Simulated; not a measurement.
# The self-interstitial Ac_i (6-fold void) in AcCl3 (P6_3/m) at charge +1, part 2 of 2

How does the lattice of AcCl3 (P6_3/m) respond to Ac_i (6-fold void) at charge +1, and which states lie at the filling edge? The model is a cell of 48 host atoms with 1 Ac put in.

Plane-wave PAW DFT, PBEsol; relaxation and single points of a defect supercell at fixed charge in a uniform background.

So far: Starting point; Relaxation, PBEsol.

## 3. Single point

Level of this step: plane-wave PAW DFT, PBEsol; single point of a charged defect supercell on the structure relaxed with PBEsol.

This run also reports how far each state near the gap is spread.

The input, qp1.point/input.yaml:

```yaml
crystal:
  checkpoint: "../qp1.relax.run"
  host: checkpoint
total_charge: 1
basis:
  ecutwfc: 420
  xc_grid: 2
hamiltonian:
  xc: pbesol
kpoints:
  mp_grid: { grid: [1, 1, 1], shift: [0.25, 0.25, 0.25] }
scf:
  occupations: { method: fixed }
  max_iter: 80
output:
  forces: true
  eigenvalues: true
  charged_corrections:
    epsilon: [3.43, 3.43, 3.72]
    static_epsilon: [7.27, 7.27, 9.66]
    defect_position: [0.0, 0.0, 0.25]
  eigenstates: { localisation: true }
  populations: true
  band_densities: [{ bands: [v1, v1] }, { bands: [c1, c1] }]
  write_density: true
  write_potential: true
  volumetric_format: npy
  elf: true
checkpoint:
  read: "../qp1.relax.run"
  write: "../qp1.point.run"
  compress: false
  write_wavefunctions: false
  write_every: 100000
```

Command:

```bash
$ dft run input.yaml --threads 4 --pin off --max-ram 7536MiB --backend cpu --events-out ev --progress --plain --runs-dir out
```

Numbers of over 12 decimals in the logs are rounded to 6 here.

The program printed:

```text
[...]
crystal.checkpoint: the structure is that of <dir>, a `relax` run, at its step 9: its result, under pbesol at a charge of 1 e; 49 atoms read, 0 with a starting moment; crystal.structure_sha256 for this input is
Ac: projections on atomic orbitals take those of the free atom [Xe 4f14] 5d10 5f0 6s2 6p6 6d1 7s2, of charge +0.00 (hamiltonian.pseudopotentials.projection_atoms); [...]
[...]
Crystal: 49 atoms, lattice volume = 1350.985 Å³
Basis set: ecut = 420 eV, 26359 PW (Γ), exchange–correlation on 200×200×144 points (8 copies of the dense FFT grid, shifted against one another)
Bands: 315, of which v1, the nominal top of the filled ones, is band 262 counted from 1 (261 counted from 0)
Symmetry: 1 space group operations
[...]
k-points: 1
[...]
Stability of the state it starts from, as read at its close in the unpolarized treatment: not read negative (Ritz values of 1 − χ₀K, real part plus size of imaginary part, from 1.0 to 2.1, by its mixing steps under no symmetry)
[...]
SCF iter   1: F=—  HF=-244475.600297 eV  |F-HF|=—  |Δ(HF+E_count)|=         —  Δρ=8.01e-7  dr2=1.11e-8  ethr=6.69e-12  ⟨swp⟩=3.0  Hψ=784  notcnv=0
[...]
SCF iter   2: F=-244475.600297 eV  HF=-244475.600297 eV  |F-HF|=4.74e-8  |Δ(HF+E_count)|=   8.88e-8  Δρ=3.89e-7  dr2=1.92e-9  ethr=2.12e-12  ⟨swp⟩=11.0  Hψ=1756  notcnv=0
SCF 1 converged in 2 iterations: F = -244475.600297 eV  dr2 = 1.92e-9
[...]
SCF converged after 2 iterations
Free energy (F): -244475.600297 eV
[...]
Internal energy: -244475.600297 eV  (E = F + TS)
E sigma→0 (E₀):  -244475.600297 eV
Fermi energy:    10.077106 eV
[...]
--- Forces (eV/Å), atoms counted from 1 ---
  atom   1  Ac     0.00350895     0.00271556    -0.00632457
  atom   2  Ac    -0.00464266    -0.00228448     0.01406694
  [... 6 atoms left out ...]
  atom   9  Cl    -0.00754979    -0.00016342    -0.00163926
  [... 2 atoms left out ...]
  atom  12  Cl     0.00434542     0.00250077    -0.00083547
  atom  13  Cl     0.00218710     0.00380538    -0.00053895
  [... 2 atoms left out ...]
  atom  16  Cl    -0.00102482    -0.00260858    -0.00239199
  [... 2 atoms left out ...]
  atom  19  Cl    -0.00363541     0.00078232    -0.00289555
  [... 4 atoms left out ...]
  atom  24  Cl     0.00330167    -0.00551324     0.00255709
  [... 8 atoms left out ...]
  atom  33  Cl    -0.00024849    -0.00055076     0.00373670
  [... 3 atoms left out ...]
  atom  37  Cl    -0.00033057     0.00072652    -0.00085120
  [... 10 atoms left out ...]
  atom  48  Cl    -0.00147267    -0.00092780    -0.00245265
  atom  49  Ac     0.00419514     0.00089303     0.00428367
  max |Σ_I F_I| component: 1.30e-5 eV/Å
[...]
F Makov-Payne    = n/a  (the rows are of the electrons' constant alone; dft place-levels tells what screens the charge)
[...]
--- Band table (eV) ---
[...]
--- Löwdin populations: 49 sites ---
  site symbol       q [e]
     0     Ac     20.6067
     1     Ac     20.6160
  [... 6 atoms left out ...]
     8     Cl      6.9865
  [... 2 atoms left out ...]
    11     Cl      6.9911
    12     Cl      6.9853
  [... 2 atoms left out ...]
    15     Cl      6.9900
  [... 2 atoms left out ...]
    18     Cl      7.0197
  [... 4 atoms left out ...]
    23     Cl      7.0183
  [... 8 atoms left out ...]
    32     Cl      7.1245
  [... 3 atoms left out ...]
    36     Cl      7.1245
  [... 10 atoms left out ...]
    47     Cl      7.1041
    48     Ac     20.8444
  spilling = 0.001772 (of n_electrons = 524.000000)
--- Band densities, each state counted as filled ---
  window                                       electrons  max residual (eV)  cut levels
  bands: [v1, v1]                               2.000000             2.1e-9           0
  bands: [c1, c1]                               2.000000             3.0e-5           0
```

Run time: 21 s. Hardware: 4 threads of Arm Neoverse V2, shared host; peak memory 3.4 GiB; 79 s of CPU time.

States next to the filling edge at the first k-point, on the run's own zero (eigenstates.tsv). The participation number counts the atoms that a state is spread over, of 49; bands count from 0.

| spin | band | energy (eV) | occupation | participation | largest share on | share |
| --- | --- | --- | --- | --- | --- | --- |
| both | 256 | 5.264 | 2.00 | 33.6 | Cl34 | 0.05 |
| both | 257 | 5.302 | 2.00 | 21.2 | Cl47 | 0.11 |
| both | 258 | 5.314 | 2.00 | 23.9 | Cl23 | 0.07 |
| both | 259 | 5.358 | 2.00 | 23.5 | Cl23 | 0.09 |
| both | 260 | 5.471 | 2.00 | 7.8 | Cl23 | 0.24 |
| both | 261 | 10.077 | 2.00 | 9.5 | Ac49 | 0.28 |
| both | 262 | 10.153 | 0.00 | 8.2 | Ac49 | 0.31 |
| both | 263 | 10.537 | 0.00 | 8.4 | Ac49 | 0.32 |
| both | 264 | 10.690 | 0.00 | 27.6 | Ac49 | 0.12 |
| both | 265 | 10.813 | 0.00 | 28.4 | Ac2 | 0.07 |
| both | 266 | 10.866 | 0.00 | 28.1 | Ac1 | 0.08 |

Under PBEsol at one point at (¼, ¼, ¼), the highest filled state is spread over 9 of 49 atoms, and the lowest empty one, 0.08 eV above it, is spread over 8 of 49 atoms.

Löwdin populations of the atoms near the centre, and their excess over far atoms of the same element, which can also hold differences between inequivalent host sites (the log counts sites from 0):

| atom | distance from the centre (Å) | electrons | excess |
| --- | --- | --- | --- |
| Ac49 | 0.01 | 20.844 | 0.251 |
| Cl12 | 2.94 | 6.991 | -0.098 |
| Cl16 | 2.94 | 6.990 | -0.099 |
| Cl9 | 2.94 | 6.986 | -0.103 |
| Cl19 | 2.95 | 7.020 | -0.070 |
| Cl24 | 2.95 | 7.018 | -0.071 |
| Cl13 | 2.95 | 6.985 | -0.104 |
| Cl33 | 4.28 | 7.124 | 0.035 |

Smooth density of the highest filled band in the ac plane at fractional y = 1.000, through the centre, with atoms of Ac within 0.45 Å of it.

Values in units of 1e-2 Å⁻³, 13 rows by 16 columns, each cell a mean:
```
0.0 0.0 0.0 0.0 0.1 0.1 0.0 0.0 0.0 0.0 0.1 0.0 0.0 0.0 0.0 0.0
0.0 0.0 0.0 0.0 0.1 0.1 0.0 0.0 0.0 0.0 0.0 0.0 0.0 0.0 0.0 0.0
0.0 0.0 0.0 0.0 0.0 0.1 0.0 0.0 0.0 0.0 0.1 0.1 0.0 0.0 0.0 0.0
0.0 0.0 0.0 0.0 0.0 0.1 0.1 0.0 0.0 0.0 0.1 0.0 0.0 0.0 0.0 0.0
0.0 0.0 0.0 0.0 0.0 0.1 0.0 0.0 0.0 0.0 0.2 0.1 0.0 0.0 0.0 0.0
0.0 0.0 0.0 0.0 0.0 0.1 0.0 0.0 0.0 0.0 0.0 0.1 0.0 0.0 0.0 0.0
0.0 0.0 0.0 0.0 0.0 0.0 0.1 0.0 0.0 0.0 0.2 0.4 0.1 0.0 0.1 0.0
0.0 0.1 0.1 0.1 0.3 0.3 0.1 0.0 0.0 0.0 0.3 0.7 0.6 0.2 0.4 0.1
0.1 0.6 0.3 0.1 0.2 0.1 0.1 0.0 0.0 0.0 0.3 0.7 0.5 0.5 1.1 0.5
2.5 1.5 0.7 0.1 0.2 0.3 0.0 0.0 0.0 0.0 0.2 0.4 0.1 0.5 1.6 1.1
0.4 1.4 0.8 0.2 0.7 0.4 0.0 0.0 0.0 0.0 0.1 0.1 0.1 0.3 0.8 0.3
0.1 0.5 0.4 0.4 0.9 0.4 0.0 0.0 0.0 0.1 0.4 0.3 0.2 0.1 0.2 0.1
0.0 0.1 0.1 0.1 0.5 0.3 0.0 0.0 0.0 0.0 0.1 0.0 0.0 0.0 0.0 0.0
```
Columns run along a (13.2 Å), rows up along c (9.0 Å). Atoms in or near the plane, at fractional coordinates: Ac at (0.34, 0.38), Ac at (0.66, 0.12), Ac at (0.33, 0.87), Ac at (0.67, 0.63), Ac at (0.00, 0.25).

Smooth density of the lowest empty band in the ac plane at fractional y = 1.000, through the centre, with atoms of Ac within 0.45 Å of it.

Values in units of 1e-2 Å⁻³, 13 rows by 16 columns, each cell a mean:
```
0.0 0.0 0.1 0.4 0.3 0.1 0.2 0.1 0.0 0.0 0.1 0.1 0.1 0.1 0.1 0.1
0.0 0.0 0.1 0.2 0.1 0.4 0.2 0.1 0.0 0.0 0.0 0.0 0.1 0.1 0.0 0.0
0.0 0.0 0.1 0.2 0.2 0.1 0.2 0.0 0.0 0.1 0.1 0.0 0.1 0.0 0.0 0.0
0.0 0.0 0.0 0.1 0.1 0.1 0.1 0.0 0.0 0.2 0.2 0.1 0.2 0.1 0.0 0.0
0.0 0.0 0.0 0.1 0.0 0.0 0.0 0.0 0.0 0.1 0.4 0.1 0.2 0.1 0.0 0.0
0.0 0.1 0.0 0.1 0.1 0.1 0.0 0.0 0.0 0.2 0.2 0.2 0.4 0.2 0.0 0.0
0.2 0.8 0.5 0.2 0.1 0.2 0.1 0.1 0.0 0.1 0.0 0.2 0.4 0.1 0.1 0.1
1.6 4.3 2.5 1.3 0.7 0.7 0.5 0.1 0.0 0.0 0.0 0.0 0.1 0.1 0.9 0.9
3.5 9.9 3.9 1.7 0.9 0.4 0.4 0.1 0.0 0.0 0.0 0.1 0.1 0.1 0.9 1.8
5.8 3.6 1.6 0.5 0.1 0.2 0.1 0.1 0.0 0.1 0.1 0.1 0.2 0.8 2.0 3.5
1.3 1.1 0.1 0.1 0.1 0.1 0.0 0.0 0.1 0.2 0.2 0.4 1.3 2.8 8.3 6.5
0.8 1.4 0.3 0.1 0.0 0.0 0.0 0.0 0.1 0.3 1.3 0.7 1.5 2.5 5.2 3.7
0.1 0.3 0.1 0.3 0.2 0.0 0.1 0.0 0.1 0.2 0.2 0.2 0.3 0.7 1.2 0.7
```
Columns run along a (13.2 Å), rows up along c (9.0 Å). Atoms in or near the plane, at fractional coordinates: Ac at (0.34, 0.38), Ac at (0.66, 0.12), Ac at (0.33, 0.87), Ac at (0.67, 0.63), Ac at (0.00, 0.25).

ELF in the ac plane at fractional y = 1.000, through the centre, with atoms of Ac within 0.45 Å of it. It is the smooth field of the valence electrons, not physical close to the nuclei.

Ten even steps from '0' (0.00) to '9' (0.87), each cell a mean:
```
0000000002677763001221112212688752000
0000000015753476213564200015899985200
0000000017720067315776310026999996200
0000000016730167214776310016899985200
0000000004765675102453111113688863000
0000012211477752000111145531245420000
0000257763123211231001577775101000000
0002689997300013665214762267300000000
0014799998410025777315730048500000000
0004799998410014676214751158400000000
0002579986211112343102676676200000000
0000135652245531111001256652122100000
0000001111577775101232112212577631000
1100000004763267313665200015899962001
6530000015730047414776410027999972135
7873000005751157414776310027999961377
2585100002676676202443100014899732674
0276112321257752000111145421355313750
0375137874112211232002677763111103761
5763279998410013665215753476200002686
7641389999510025776226710167300000367
4200489998410024776216720267200000023
0000368986200012453114775675100000000
0000024542134421111001477752133210000
```
Columns run along a (13.2 Å), rows up along c (9.0 Å). Atoms in or near the plane, at fractional coordinates: Ac at (0.34, 0.38), Ac at (0.66, 0.12), Ac at (0.33, 0.87), Ac at (0.67, 0.63), Ac at (0.00, 0.25).

## 4. A twin run

The same structure is run with another model, to see what that does to the forces and levels; the change is named below.

The input, qp1.try1/input.yaml:

```yaml
crystal:
  lattice:
    - [11.40546705, 6.58494953, 0.0]
    - [-11.4054671, 6.58494944, 0.0]
    - [0.0, 0.0, 8.99404629]
  atoms:
    - { symbol: Ac, position: [-0.00448841, 0.3372096, 0.37976729] }
    - { symbol: Ac, position: [0.3439509, 0.00215619, 0.37787499] }
[... 6 atom lines left out ...]
    - { symbol: Cl, position: [0.76632813, 0.92947341, 0.37102186] }
[... 2 atom lines left out ...]
    - { symbol: Cl, position: [0.84681155, 0.77067562, 0.11204121] }
    - { symbol: Cl, position: [0.23421009, 0.07022001, 0.12875068] }
[... 2 atom lines left out ...]
    - { symbol: Cl, position: [0.15339473, 0.22936517, 0.38789334] }
[... 2 atom lines left out ...]
    - { symbol: Cl, position: [0.07733485, 0.84319079, 0.37610939] }
[... 4 atom lines left out ...]
    - { symbol: Cl, position: [0.92321194, 0.15724077, 0.12347753] }
[... 8 atom lines left out ...]
    - { symbol: Cl, position: [0.76942751, 0.92808928, 0.88056317] }
[... 2 atom lines left out ...]
    - { symbol: Cl, position: [0.84590908, 0.77341628, 0.62816496] }
    - { symbol: Cl, position: [0.2311655, 0.07188227, 0.61911689] }
[... 5 atom lines left out ...]
    - { symbol: Cl, position: [0.07373804, 0.84363621, 0.8764744] }
[... 4 atom lines left out ...]
    - { symbol: Cl, position: [0.92676121, 0.15671459, 0.62328886] }
    - { symbol: Ac, position: [0.00029565, 0.00020871, 0.24949302] }
  host:
    repeats: [1, 1, 2]
    atoms:
      - { symbol: Ac, position: [0.0, 0.33333333, 0.75] }
      - { symbol: Ac, position: [0.33333333, 0.0, 0.75] }
      # ... 22 more atoms of the perfect host
total_charge: 1
basis:
  ecutwfc: 420
  xc_grid: 2
hamiltonian:
  xc: pbesol
  hubbard: { sites: [{ species: Ac, l: f, u_eff: 4.0 }], double_counting: fll }
kpoints:
  mp_grid: { grid: [1, 1, 1], shift: [0.25, 0.25, 0.25] }
scf:
  occupations: { method: fixed }
  max_iter: 80
output:
  forces: true
  eigenvalues: true
  charged_corrections:
    epsilon: [3.43, 3.43, 3.72]
    static_epsilon: [7.27, 7.27, 9.66]
    defect_position: [0.0, 0.0, 0.25]
```

The program printed:

```text
[...]
Cl: projections on atomic orbitals take those of the free atom [Ne] 3s2 3p5, of charge +0.00 (hamiltonian.pseudopotentials.projection_atoms); the dataset's partial waves leave at most 2.1e-7 of an orbital's norm unspanned inside its sphere
[...]
Crystal: 49 atoms, lattice volume = 1350.985 Å³
Basis set: ecut = 420 eV, 26359 PW (Γ), exchange–correlation on 200×200×144 points (8 copies of the dense FFT grid, shifted against one another)
Bands: 315, of which v1, the nominal top of the filled ones, is band 262 counted from 1 (261 counted from 0)
Symmetry: 1 space group operations
[...]
k-points: 1
[...]
SCF iter   1: F=—  HF=-244511.347424 eV  |F-HF|=—  |Δ(HF+E_count)|=         —  Δρ=6.37e-2  dr2=1.46e2  ethr=3.10e-3  ⟨swp⟩=6.0  Hψ=994  notcnv=0  defer=51
[...]
SCF iter  11: F=-244463.491721 eV  HF=-244463.491721 eV  |F-HF|=1.52e-7  |Δ(HF+E_count)|=   3.41e-6  Δρ=8.13e-7  dr2=1.46e-8  ethr=1.91e-11  ⟨swp⟩=17.0  Hψ=1922  notcnv=0
SCF 1 converged in 11 iterations: F = -244463.491721 eV  dr2 = 1.46e-8
[...]
SCF converged after 11 iterations
Free energy (F): -244463.491721 eV
[...]
Internal energy: -244463.491721 eV  (E = F + TS)
E sigma→0 (E₀):  -244463.491721 eV
Fermi energy:    10.143972 eV
[...]
--- Forces (eV/Å), atoms counted from 1 ---
  atom   1  Ac     0.00771243     0.00228444    -0.02625299
  atom   2  Ac    -0.00110079    -0.01970467     0.00879920
  [... 6 atoms left out ...]
  atom   9  Cl    -0.05061935    -0.00293034     0.05058731
  [... 2 atoms left out ...]
  atom  12  Cl     0.01590329    -0.04452329    -0.07844608
  atom  13  Cl     0.04741505     0.00639613    -0.05210925
  [... 2 atoms left out ...]
  atom  16  Cl    -0.01334551     0.04405576     0.07722316
  [... 2 atoms left out ...]
  atom  19  Cl     0.01439212     0.00590309     0.03190862
  [... 4 atoms left out ...]
  atom  24  Cl    -0.01504968    -0.01039230    -0.03167200
  [... 8 atoms left out ...]
  atom  33  Cl     0.08881805     0.10199808     0.00503792
  [... 3 atoms left out ...]
  atom  37  Cl    -0.08933971    -0.10194521    -0.00218969
  [... 10 atoms left out ...]
  atom  48  Cl     0.14666735    -0.01417551    -0.01259610
  atom  49  Ac     0.00397104     0.00173560     0.00299910
  max |Σ_I F_I| component: 1.36e-5 eV/Å
[...]
--- Band table (eV) ---
[...]
Occupation matrices written to <dir>
```

Elapsed: 35 s, on 4 threads; peak memory 3.6 GiB.

The change under test: hamiltonian.hubbard. Keys that steer the run, such as step limits, occupations and the start, can differ too, as the input shows.

With another functional, other potentials or another cell content the total energies don't compare. The largest force component is 0.149 eV/Å, against 0.018 at the end of the first run.

From the caveats of place-levels on the PBEsol run of this state at one point at (¼, ¼, ¼), each cut to its opening words:

- charge +1: it parts from the run at its places by a charge that spreads by about 1.7 Å along one vector (1.6 Å or more is wide), by the spins about the atoms, where the [...]
- charge +1: its alignment with the host at atomic sites is doubtful: the mean over the far sites moves by +0.0747 eV from their farther parts to their nearer, more than [...]
- charge +1: its displacements don't fall off away from the defect: farther atoms stand 0.051 Å off the host's places

## 5. What came out

```json
{
 "charge": "+1",
 "total moment": "none, the run has no spin polarisation",
 "energy over the lowest state of this charge, uncorrected": "0.24 eV",
 "energy gained in the first finished relaxation of this state as set up": "0.57 eV, from the start as set up",
 "largest displacement from the places given at the start": "0.13 Å",
 "neighbours of Ac49": "Cl 2.94, Cl 2.94, Cl 2.95, Cl 2.95, Cl 2.95, Cl 2.95 Å",
 "correction by place-levels, image charge and alignment (PBEsol)": "0.76 eV",
 "highest filled state at the first k-point": "spread over 9 of 49 atoms",
 "lowest empty state at the first k-point": "0.08 eV above it, spread over 8 of 49 atoms"
}
```

In words: At charge +1 the cell relaxes by 0.57 eV from its start (a figure that depends in part on that start) in its first finished relaxation; after the last one (PBEsol) atoms stand up to 0.13 Å from the places given at the start; at the first k-point the highest filled state is spread over 9 of 49 atoms and the lowest empty one lies 0.08 eV above it. place-levels (PBEsol) holds charge +1 at 2 μB (lowest) and 0 μB (0.22 eV over the lowest), and puts (+2/+1) at 3.90 eV (no change of the lowest state) and (+1/0) at 4.64 eV above the valence top, with a gap of 4.94 eV. Another run of this charge, with another spin or start, lies 0.24 eV lower under PBEsol at one point at (¼, ¼, ¼), so this is not the ground state. The energy fell by 0.565 eV from the randomly displaced start; against the sites as typed, Cl16 ends farthest off, by 0.13 Å, once the mean shift is taken out. What this leaves open: one k-point off the zone centre stands for the whole zone; the images are only 9.0 Å apart; PBEsol makes the gap too small and tends to spread out bound carriers; spin–orbit coupling, which can matter with heavy atoms, is left out.

[Logs are printed without paths, hosts, clocks, repeated set-up lines and the standing remarks that a program may print on its own settings, such as how far it seeks lower states.]

[Hosts, paths, dates, database ids (printed as entryN), source tags and the programs' standing remarks are cut or masked in the printed files.]

[A defect's name tells the site on which it was built; relaxed atoms can leave that site.]

[For some hosts the program warned that the k-mesh of the response run may be too coarse for force constants and the static dielectric constant; such warnings are not shown here.]
